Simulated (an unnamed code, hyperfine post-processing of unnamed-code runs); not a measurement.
Computed results, one entry a study.

**BaTiO3: muon and muonium states**

The cell holds 21 atoms: 4 Ba, 4 Ti, 12 O and 1 H. Its edges and angles: a = 6.938 Å, b = 6.938 Å, c = 6.938 Å, α = 70.8°, β = 109.6°, γ = 70.4°. It derives from BaTiO3. Nearest the centre at fractional (0.073, 1.067, 0.670): H21 at 0.56 Å, O9 at 0.99 Å, Ti5 at 1.57 Å, O13 at 1.74 Å, O20 at 2.41 Å, O17 at 2.54 Å, Ba4 at 2.55 Å, Ba1 at 2.68 Å.

| Item | Value |
| --- | --- |
| method | DFT, PBE, plane-wave PAW, PAW set soft_2, collinear spin, scalar-relativistic (and 1 further level or step) |
| program | unnamed code and hyperfine post-processing of the unnamed code runs 1 |
| settings of one run | cutoff 420 eV, 2×2×2 k-mesh, Fermi-Dirac occupations, smearing width 0.02 eV, isotopes Ba: 137, Ti: 47, O: 17, H: 1, quadrupole moments Ba: 0.236, Ti: 0.302, O: -0.02558 barn, starting moments on H, summing to 0.8 μB |
| cost | 1 run, 3.7 min in all on 2 threads of Arm Neoverse V1, shared host (the runs of this entry) |
| notes | The database entry behind the starting cell differs from later determinations by our own check (c/a about 0.6 % short). In doubt: warnings of the run leave room for a lower electronic state (unnamed code), so energies may not be the lowest and differences between runs may mislead. The program’s warnings: earlier solves read negative, gradients without spin orbit and negative dielectric reading. Only a few starting points were tried, so a lower site may exist. The muon is held at rest: its zero-point motion, several tenths of an eV, can reorder sites and changes contact couplings. A charged cell sits in a uniform background, and the muon’s images lie only 6.9 Å apart, which can shift site energies by tenths of an eV. |
| lowest site found, positive muon | O 0.97, O 1.95 Å; Δ 0.031 μs⁻¹ |
| lowest site found, neutral cell | O 0.98, O 1.93 Å; no coupling read |

The positive muon binds to one O at 0.97 Å. In zero field the polarisation of the positive muon would relax on a scale of 1/Δ = 32 μs.

[Hosts, paths, dates, database ids (printed as entryN), source tags and the programs' standing remarks are cut or masked in the printed files.]
